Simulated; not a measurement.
**What do other settings change for amorphous Si0.7Ge0.3 (77 atoms)?**

Density of this cell: 3.20 g/cm³. The cell holds 77 atoms: 54 Si and 23 Ge. Cell: a = 11.826 Å, b = 11.826 Å, c = 11.826 Å, α = 90.0°, β = 90.0°, γ = 90.0°. 77 atoms (54 Si, 23 Ge) placed at random at 3.2 g/cm³, melted at 3500 K for 10 ps at fixed volume with the Tersoff potential (Tersoff, Phys. Rev. B 39, 5566 (1989)). Quenched from 3500 K to 500 K at 20 K/ps and fixed volume, annealed at 1200 K for 50 ps, held 5 ps, then minimised at fixed cell.

Geometry: as in the input.

Reference run: Kohn-Sham DFT, PBE, PAW (set soft_2), plane waves, cutoff 420 eV, Γ point, fermi-dirac smearing of 0.025 eV.

```
r.m.s. force component                           : 0.2465 eV/Å
pressure                                         : 0.09564 GPa
spacing of highest filled and lowest empty level : 0.0452 eV
SCF cycles                                       : 11
time                                             : 27 s on 4 threads of Arm Neoverse V1, shared host
```

Q: Estimate how much each variant changes the results, and its time and memory.
- support functions low
- spin polarised
- own harder PAW set (820 eV)
- cutoff 200 eV
- functional BLYP
- r2SCAN+rVV10 (500 eV)
- accuracy low
- k-mesh 2×2×2
- accuracy = "high"

Each row is set against the plane-wave reference (Kohn-Sham DFT, PBE, PAW (set soft_2), plane waves; r.m.s. force component 0.246 eV/Å). Energies are set beside the reference only for runs with its functional, potentials and electron count. The program adds a Pulay correction for the finite basis to its stress, so pressure follows the cutoff otherwise than in a code without one. Times are for 4 threads of Arm Neoverse V1, shared host. The reference's time includes grids, which some other runs skip.

| run | Δ force, r.m.s. (meV/Å) | share of r.m.s. force (%) | Δ energy (meV/atom) | Δ pressure (GPa) | cycles | time | host memory (GiB) |
| --- | --- | --- | --- | --- | --- | --- | --- |
| reference | - | - | - | - | 11 | 27 s | 1.9 |
| support functions low | 0.277 | 0.112 | -0.580 | 0.0038 | 11 | 2.2 min | 2.5 |
| spin polarised | 13.6 | 5.52 | -0.175 | -0.0057 | 23 | 73 s | 3.1 |
| own harder PAW set (820 eV) | 1.08 | 0.437 | - | 0.0067 | 14 | 80 s | 4.6 |
| cutoff 200 eV | 78.0 | 31.7 | 2611 | 0.295 | 14 | 12 s | 0.88 |
| functional BLYP | 65.7 | 26.7 | - | 3.60 | 12 | 25 s | 1.9 |
| r2SCAN+rVV10 (500 eV) | 72.3 | 29.3 | - | -2.19 | 12 | 3.3 min | 5.5 |
| accuracy low | 0 | 1.0e-4 | 0 | 0 | 11 | 23 s | 1.9 |
| k-mesh 2×2×2 | 124 | 50.2 | -10.5 | -0.165 | 9 | 4.3 min | 5.9 |
| accuracy = "high" | 0.008 | 0.0033 | 0 | 0 | 14 | 29 s | 2.0 |

Accuracy low had no effect here: forces stay within 0.002 meV/Å and the energy within 0.002 meV/atom. Among the changes of functional, dispersion, potentials or spin set against this reference, r2SCAN+rVV10 (500 eV) moves the forces most, by 72 meV/Å r.m.s. (29 %). Among numerical settings that move the forces the force difference runs from 0.008 meV/Å (accuracy = "high") to 124 meV/Å (k-mesh 2×2×2). The tighter setting k-mesh 2×2×2 moves forces by 50 %, so the reference isn't converged in that respect. At 77 atoms the run with support functions low takes roughly 4.8 times the time of plane waves (whose run also made extra analyses, so the like-for-like ratio is larger), in 11 SCF cycles against 11. Differences between support functions and plane waves include what basis error the plane-wave run still has. 

[Logs are printed without paths, hosts, clocks, repeated set-up lines and the standing remarks that a program may print on its own settings, such as how far it seeks lower states.]

[Hosts, paths, dates, database ids (printed as entryN), source tags and the programs' standing remarks are cut or masked in the printed files.]
